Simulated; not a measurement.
# TiPd (Pm-3m): following an unstable mode, part 2 of 3

Aim: this structure of TiPd (Pm-3m) is to be tested for unstable modes, and one is followed downhill.

DFT PBEsol, scalar-relativistic, plane waves, PAW; PAW set soft_1.

So far, highest frequency on the path or at a solved wavevector (cm⁻¹): step 2 (phonons on a q mesh) 246. Also lowest frequency on the path (cm⁻¹): step 2 -89.0.

## 4. The mode frozen in, largest atomic shift 0.14 Å

The atoms are moved along the unstable eigenvector, the largest shift by 0.14 Å, with the cell fixed.

Contents of input.yaml:

```yaml
crystal:
  lattice:
    - [-3.1319259469, 0.0, 3.1319259469]
    - [-3.1319259469, 3.1319259469, 0.0]
    - [-6.2638518938, -3.1319259469, -3.1319259469]
  atoms:
    - { symbol: Ti, position: [0.8814520234, 0.8814520234, 0.3556439299] }
    - { symbol: Ti, position: [0.625, 0.625, 0.125] }
    - { symbol: Ti, position: [0.3685479766, 0.3685479766, 0.8943560701] }
    - { symbol: Ti, position: [0.125, 0.125, 0.625] }
    - { symbol: Pd, position: [0.2436872979, 0.2436872979, 0.2689381062] }
    - { symbol: Pd, position: [0.0063127021, 0.0063127021, -0.0189381062] }
    - { symbol: Pd, position: [0.7563127021, 0.7563127021, 0.7310618938] }
    - { symbol: Pd, position: [0.4936872979, 0.4936872979, 0.5189381062] }
kpoints:
  mp_grid: { grid: [10, 10, 10] }
hamiltonian:
  xc: pbesol
  pseudopotentials: { kind: paw, paw: { folder: soft_1 }, xc_functional: pbe }
scf:
  occupations: { method: methfessel_paxton, width: 0.2 }
output:
  forces: true
  stress: true
  eigenvalues: true
```

Run with:

```console
$ dft run input.yaml --threads 4 --pin off --max-ram 10240MiB --backend cpu --events-out ev --progress --plain --runs-dir out
```

Numbers of over 12 decimals in the logs are rounded to 6 here.

The log of the run:

```text
[...]
Crystal: 8 atoms, lattice volume = 122.884 Å³
Basis set: ecut = 420 eV, 2437 PW (Γ), exchange–correlation on 60×60×108 points (8 copies of the dense FFT grid, shifted against one another)
Bands: 72, of which v1, the nominal top of the filled ones, is band 60 counted from 1 (59 counted from 0)
Symmetry: 12 space group operations
[...]
k-points: 116 of 1000
[...]
k-point 0: bands = [... 56 lower, 15.8613, 15.9381, 17.9569, 17.9569, 17.9612, 17.9612, 18.0937, 18.0937, ... 8 higher]
  k-point 1: bands = [... 56 lower, 16.0197, 16.0197, 17.8616, 17.8616, 18.0002, 18.0002, 18.0742, 18.0742, ... 8 higher]
  k-point 2: bands = [... 56 lower, 16.2633, 16.2633, 17.7081, 17.7081, 17.9974, 17.9974, 18.0379, 18.0379, ... 8 higher]
  k-point 115: bands = [... 56 lower, 17.0329, 17.2194, 17.4094, 17.5017, 17.6895, 17.7743, 17.9321, 18.1317, ... 8 higher]
[key lines of the parts left out:]
SCF converged after 11 iterations
Free energy (F): -37526.348191 eV
Fermi energy:    17.630557 eV
P = ⅓ Tr σ = -0.1009 GPa (-1.009 kbar)
```

Run time: 22 s. Hardware: 4 threads of Arm Neoverse V1, shared host; peak memory 1 GiB; 86 s of CPU time.

This step gave:

```
pressure                         : -0.1009 GPa
energy from the undistorted cell : -10.28 meV/atom
```

The energy, extrapolated to zero smearing, is -10.28 meV/atom against the undistorted cell.

The run ends at a pressure of -0.10 GPa, with forces up to 0.26 eV/Å.

## 5. Energy along the mode, all amplitudes (two of the runs are shown above)

An imaginary frequency means negative curvature, so the energy should fall and then rise again as anharmonic terms take over.

This step gave:

```
depth at the lowest point sampled  : 10.28 meV/atom
largest atomic shift at that point : 0.14 Å
```

Table of energy from the parent by largest atomic shift:

```
largest atomic shift (Å)  energy from the parent (meV/atom)
                   0.000                                  0
                   0.040                              -1.37
                   0.080                              -4.91
                   0.140                              -10.3
                   0.220                              -6.74
                   0.320                               27.8
```

Displacement at unit largest shift by atom:

```
atom   x (Å)   y (Å)   z (Å)   size
 Ti1   0.577   0.577   0.577  0.999
 Ti2   0.000   0.000   0.000  0.000
 Ti3  -0.577  -0.577  -0.577  0.999
 Ti4   0.000   0.000   0.000  0.000
 Pd5  -0.565  -0.565  -0.565  0.979
 Pd6   0.565   0.565   0.565  0.979
 Pd7   0.565   0.565   0.565  0.979
 Pd8  -0.565  -0.565  -0.565  0.979
```

The lowest of the steps tried is at 0.14 Å, 10.3 meV/atom below the parent; the bottom of the well need not coincide with a step.

## 6. Relaxing from the distorted cell

Starting from the lowest point found, all atoms and the cell are let go, so that strain and other modes of the same symmetry can join in.

input.yaml, as its differences from that of step 4:

```diff
@@ -25 +25,6 @@
   eigenvalues: true
+relax:
+  adjacent_minimum: "off"
+  f_tol: 0.002
+  max_steps: 120
+  cell: { stress_tol: 0.03 }
```

The log of the run:

```text
[...]
Crystal: 8 atoms, lattice volume = 122.884 Å³
Basis set: ecut = 420 eV, 2437 PW (Γ), exchange–correlation on 60×60×108 points (8 copies of the dense FFT grid, shifted against one another)
Bands: 72, of which v1, the nominal top of the filled ones, is band 60 counted from 1 (59 counted from 0)
Symmetry: 12 space group operations
[...]
k-points: 116 of 1000
[...]
SCF iter   1: F=—  HF=-37586.929996 eV  |F-HF|=—  |Δ(HF+E_count)|=         —  Δρ=6.44e-1  dr2=8.92e2  ethr=3.10e-3  ⟨swp⟩=3.7  Hψ=23075  notcnv=0
[...]
SCF iter  11: F=-37526.348191 eV  HF=-37526.348191 eV  |F-HF|=6.87e-9  |Δ(HF+E_count)|=   7.48e-8  S|Δr|=    0.00e0  Δρ=1.94e-6  dr2=7.87e-9  ethr=8.33e-11  ⟨swp⟩=8.7  Hψ=31196  notcnv=0
SCF 1 converged in 11 iterations: F = -37526.348191 eV  dr2 = 7.87e-9
[...]
relax step   1: F+E_penalty+E_count = -37526.34819112 eV  Δ(F+E_penalty+E_count) = +0.000e0 eV  max|allowed force component| = 1.481e-1 eV/Å  Δτ_max = 0.0000 Å  P = -0.101 GPa  Ω = 122.884 Å³  (11 SCF iters, dr2 threshold 1.00e-7 eV, accepted)
Crystal: 8 atoms, lattice volume = 122.963 Å³
[...]
SCF iter   6: F=-37526.363895 eV  HF=-37526.363895 eV  |F-HF|=1.39e-7  |Δ(HF+E_count)|=   5.23e-7  S|Δr|=    0.00e0  Δρ=1.10e-5  dr2=1.95e-7  ethr=6.67e-10  ⟨swp⟩=4.3  Hψ=31917  notcnv=0
SCF 2 converged in 6 iterations: F = -37526.363895 eV  dr2 = 1.95e-7
relax step   2: F+E_penalty+E_count = -37526.36389456 eV  Δ(F+E_penalty+E_count) = -1.570e-2 eV  max|allowed force component| = 9.220e-2 eV/Å  Δτ_max = 0.0306 Å  P = -0.176 GPa  Ω = 122.963 Å³  energy of the carried Pulay correction = -2.237e-5 eV  (6 SCF iters, dr2 threshold 8.00e-7 eV, accepted)
Crystal: 8 atoms, lattice volume = 122.807 Å³
Basis set: ecut = 420 eV, 2425 PW (Γ), exchange–correlation on 60×60×108 points (8 copies of the dense FFT grid, shifted against one another)
[...]
SCF iter   7: F=-37526.375024 eV  HF=-37526.375024 eV  |F-HF|=5.57e-8  |Δ(HF+E_count)|=   1.69e-6  S|Δr|=    0.00e0  Δρ=1.18e-5  dr2=1.63e-7  ethr=4.43e-10  ⟨swp⟩=5.6  Hψ=33649  notcnv=0
SCF 3 converged in 7 iterations: F = -37526.375024 eV  dr2 = 1.63e-7
relax step   3: F+E_penalty+E_count = -37526.37502384 eV  Δ(F+E_penalty+E_count) = -1.113e-2 eV  max|allowed force component| = 6.973e-2 eV/Å  Δτ_max = 0.0825 Å  P = +0.240 GPa  Ω = 122.807 Å³  energy of the carried Pulay correction = +2.160e-5 eV  (7 SCF iters, dr2 threshold 5.31e-7 eV, accepted)
[...]
relax step   4: F+E_penalty+E_count = -37526.37815261 eV  Δ(F+E_penalty+E_count) = -3.129e-3 eV  max|allowed force component| = 2.287e-2 eV/Å  Δτ_max = 0.0308 Å  P = -0.227 GPa  Ω = 123.034 Å³  energy of the carried Pulay correction = -4.234e-5 eV  (7 SCF iters, dr2 threshold 3.04e-7 eV, accepted)
[...]
relax step   5: F+E_penalty+E_count = -37526.37816752 eV  Δ(F+E_penalty+E_count) = -1.491e-5 eV  max|allowed force component| = 6.435e-3 eV/Å  Δτ_max = 0.0026 Å  P = +0.443 GPa  Ω = 122.565 Å³  energy of the carried Pulay correction = +9.010e-5 eV  (5 SCF iters, dr2 threshold 2.33e-7 eV, rejected (line search))
[...]
relax step   6: F+E_penalty+E_count = -37526.37850325 eV  Δ(F+E_penalty+E_count) = -3.506e-4 eV  max|allowed force component| = 1.039e-2 eV/Å  Δτ_max = 0.0027 Å  P = -0.074 GPa  Ω = 122.934 Å³  energy of the carried Pulay correction = -1.420e-5 eV  (8 SCF iters, accepted)
[...]
relax step   7: F+E_penalty+E_count = -37526.37859317 eV  Δ(F+E_penalty+E_count) = -8.992e-5 eV  max|allowed force component| = 1.015e-3 eV/Å  Δτ_max = 0.0033 Å  P = -0.012 GPa  Ω = 122.898 Å³  energy of the carried Pulay correction = -4.089e-6 eV  (6 SCF iters, dr2 threshold 3.01e-8 eV, accepted)
[...]
SCF iter   5: F=-37526.378565 eV  HF=-37526.378565 eV  |F-HF|=0.00e0  |Δ(HF+E_count)|=    0.00e0  S|Δr|=    0.00e0  Δρ=6.02e-8  dr2=1.11e-11  ethr=1.00e-12  ⟨swp⟩=4.0  Hψ=34527  notcnv=0
SCF 8 converged in 5 iterations: F = -37526.378565 eV  dr2 = 1.11e-11
relax step   8: F+E_penalty+E_count = -37526.37856462 eV  Δ(F+E_penalty+E_count) = +2.854e-5 eV  max|allowed force component| = 1.050e-3 eV/Å  Δτ_max = 0.0000 Å  P = -0.013 GPa  Ω = 122.898 Å³  stress off target by 1.86e-2 GPa  SCF on the basis re-selected at this cell (its energy is not comparable with the rows above)  (5 SCF iters)
basis re-selected at this cell: Δ(F+E_penalty+E_count) = +2.854e-5 eV, ΔP = -0.001 GPa vs the last step (what re-selecting the basis moved, of the pressure what is left beyond the Pulay correction that the steps carried, after the strain that the cell walked since its last selection, with what the two solves' SCF thresholds leave and, on support functions, any second-order correction that the steps lacked; it is no m [...]
SCF converged after 5 iterations
[...]
Free energy (F): -37526.378565 eV
[...]
Internal energy: -37526.388626 eV  (E = F + TS)
E sigma→0 (E₀):  -37526.381080 eV
Entropy (-TS):   0.010062 eV (1.258 meV/atom)
Fermi energy:    17.614606 eV
[...]
--- Forces (eV/Å), atoms counted from 1 ---
  atom   1  Ti    -0.00051139    -0.00051139    -0.00051139
  atom   2  Ti    -0.00000000     0.00000000     0.00000000
  atom   3  Ti     0.00051139     0.00051139     0.00051139
  atom   4  Ti    -0.00000000     0.00000000    -0.00000000
  atom   5  Pd     0.00104985     0.00104985     0.00104985
  atom   6  Pd    -0.00104985    -0.00104985    -0.00104985
  atom   7  Pd    -0.00010465    -0.00010465    -0.00010465
  atom   8  Pd     0.00010465     0.00010465     0.00010465
  max |Σ_I F_I| component: 3.69e-18 eV/Å
--- Stress (GPa, compression-positive) ---
       -0.012613       0.006022       0.006022
        0.006022      -0.012613       0.006022
        0.006022       0.006022      -0.012613
  P = ⅓ Tr σ = -0.0126 GPa (-0.126 kbar)
--- Band table (eV; the first three rows and the last of 116) ---
  k-point 0: bands = [... 56 lower, 15.9063, 15.9577, 17.8761, 17.8761, 17.8822, 17.8822, 18.1110, 18.1110, ... 8 higher]
  k-point 1: bands = [... 56 lower, 16.0371, 16.0371, 17.7946, 17.7946, 17.9247, 17.9247, 18.0764, 18.0764, ... 8 higher]
  k-point 2: bands = [... 56 lower, 16.2650, 16.2650, 17.6635, 17.6635, 17.9399, 17.9399, 18.0096, 18.0096, ... 8 higher]
  k-point 115: bands = [... 56 lower, 16.9439, 17.1467, 17.3255, 17.4444, 17.6968, 17.8618, 17.9408, 18.1017, ... 8 higher]
--- Relaxed structure (7 steps of the walk, 6 accepted, 1 SCFs on fresh bases) ---
  F+E_penalty+E_count = -37526.37856462 eV   max|allowed force component| = 1.050e-3 eV/Å   (the final SCF, on the basis selected at the relaxed cell)
  cell:  # Å, volume = 122.8982 Å³
    - [-3.117166, 1.734723475976807e-18, 3.117166]
    - [-3.117166, 3.117166, 1.734723475976807e-18]
    - [-6.294148, -3.176982, -3.176982]
  atoms:
    - { symbol: Ti, position: [0.883719, 0.883719, 0.348844] }
    - { symbol: Ti, position: [0.625000, 0.625, 0.125000] }
    - { symbol: Ti, position: [0.366281, 0.366281, 0.901156] }
    - { symbol: Ti, position: [0.125000, 0.125000, 0.625] }
    - { symbol: Pd, position: [0.239615, 0.239615, 0.281155] }
    - { symbol: Pd, position: [0.010385, 0.010385, -0.031155] }
    - { symbol: Pd, position: [0.755601, 0.755601, 0.733196] }
    - { symbol: Pd, position: [0.494399, 0.494399, 0.516804] }
```

The job ended after 2.4 min (4 threads; peak memory 1 GiB).

Relaxation path:

```
step  energy less that of the first step (eV)  largest force component (eV/Å)  pressure (GPa)  volume (Å³)
   1                                   0.0000                          0.1481           -0.10       122.88
   2                                  -0.0157                          0.0922           -0.18       122.96
   3                                  -0.0268                          0.0697            0.24       122.81
   4                                  -0.0300                          0.0229           -0.23       123.03
   5                                  -0.0300                          0.0064            0.44       122.57
   6                                  -0.0303                          0.0104           -0.07       122.93
   7                                  -0.0304                          0.0010           -0.01       122.90
  8*                                  -0.0304                          0.0010           -0.01       122.90
```

Relaxation steps marked * repeat the geometry before them on a plane-wave basis chosen anew for their cell, so energy and pressure can jump there. Relaxation step 5 was tried and not accepted.

The run keeps the 12 symmetry operations that it works with, so distortions that break them were not tested.

```
conventional cell, symmetrised  before   after  change
                         a (Å)   4.429   4.408  -0.5 %
                         b (Å)   4.429   4.408  -0.5 %
                         c (Å)  21.699  21.907  +1.0 %
              volume (Å³/atom)   15.36   15.36  +0.0 %
```

The atoms that moved most (Å, as changes of fractional coordinates times the final cell):

```
atom      dx      dy      dz  length
 Pd6   0.052   0.052   0.052   0.089
 Pd5  -0.052  -0.052  -0.052   0.089
 Ti1   0.029   0.029   0.029   0.050
 Ti3  -0.029  -0.029  -0.029   0.050
 Pd8   0.009   0.009   0.009   0.016
 Pd7  -0.009  -0.009  -0.009   0.016
```

Numbers from this step:

- pressure: -0.01261 GPa

The distorted start has space group R-3m; the relaxation ends in R-3m.

## 7. The new phase in its own primitive cell

The relaxed structure is symmetrised, reduced to its primitive cell and relaxed tightly, as its phonons need.

input.yaml, the sections that differ from step 6:

```yaml
crystal:
  lattice:
    - [2.204169262, 1.2725777167, 7.3023913087]
    - [-2.204169262, 1.2725777167, 7.3023913087]
    - [0.0, -2.5451554335, 7.3023913087]
  atoms:
    - { symbol: Ti, position: [0.2587187908, 0.2587187908, 0.2587187908] }
    - { symbol: Ti, position: [0.0, 0.0, 0.0] }
    - { symbol: Ti, position: [0.7412812092, 0.7412812092, 0.7412812092] }
    - { symbol: Ti, position: [0.5, 0.5, 0.5] }
    - { symbol: Pd, position: [0.6146150217, 0.6146150217, 0.6146150217] }
    - { symbol: Pd, position: [0.3853849783, 0.3853849783, 0.3853849783] }
    - { symbol: Pd, position: [0.1306013795, 0.1306013795, 0.1306013795] }
    - { symbol: Pd, position: [0.8693986205, 0.8693986205, 0.8693986205] }
kpoints:
  mp_grid: { grid: [9, 9, 9] }
relax:
  adjacent_minimum: "off"
  f_tol: 0.001
  max_steps: 60
  cell: { stress_tol: 0.01 }
# hamiltonian, scf, output: as in step 6
```

The log of the run:

```text
[...]
atoms:
    - { symbol: Ti, position: [0.258837, 0.258837, 0.258837] }
    - { symbol: Ti, position: [0, 0, 0] }
    - { symbol: Ti, position: [0.741163, 0.741163, 0.741163] }
    - { symbol: Ti, position: [0.500000, 0.500000, 0.5] }
    - { symbol: Pd, position: [0.614522, 0.614522, 0.614522] }
    - { symbol: Pd, position: [0.385478, 0.385478, 0.385478] }
    - { symbol: Pd, position: [0.130588, 0.130588, 0.130588] }
    - { symbol: Pd, position: [0.869412, 0.869412, 0.869412] }
[key lines of the parts left out:]
SCF converged after 4 iterations
Free energy (F): -37526.379807 eV
Fermi energy:    17.614755 eV
P = ⅓ Tr σ = -0.0026 GPa (-0.026 kbar)
```

Elapsed: 77 s, on 4 threads; peak memory 0.9 GiB; 5.1 min of CPU time.

Little changed from the start: no atom moved by 0.005 Å and no cell edge by 0.1 %.

Numbers from this step:

- pressure: -0.002572 GPa

The largest force component left is 0.28 meV/Å and the pressure is -0.003 GPa, within the tolerances set. The cell now holds 15.36 Å³/atom.

(Continued in part 3 of 3.)

[Logs are printed without paths, hosts, clocks, repeated set-up lines and the standing remarks that a program may print on its own settings, such as how far it seeks lower states.]

[Hosts, paths, dates, database ids (printed as entryN), source tags and the programs' standing remarks are cut or masked in the printed files.]
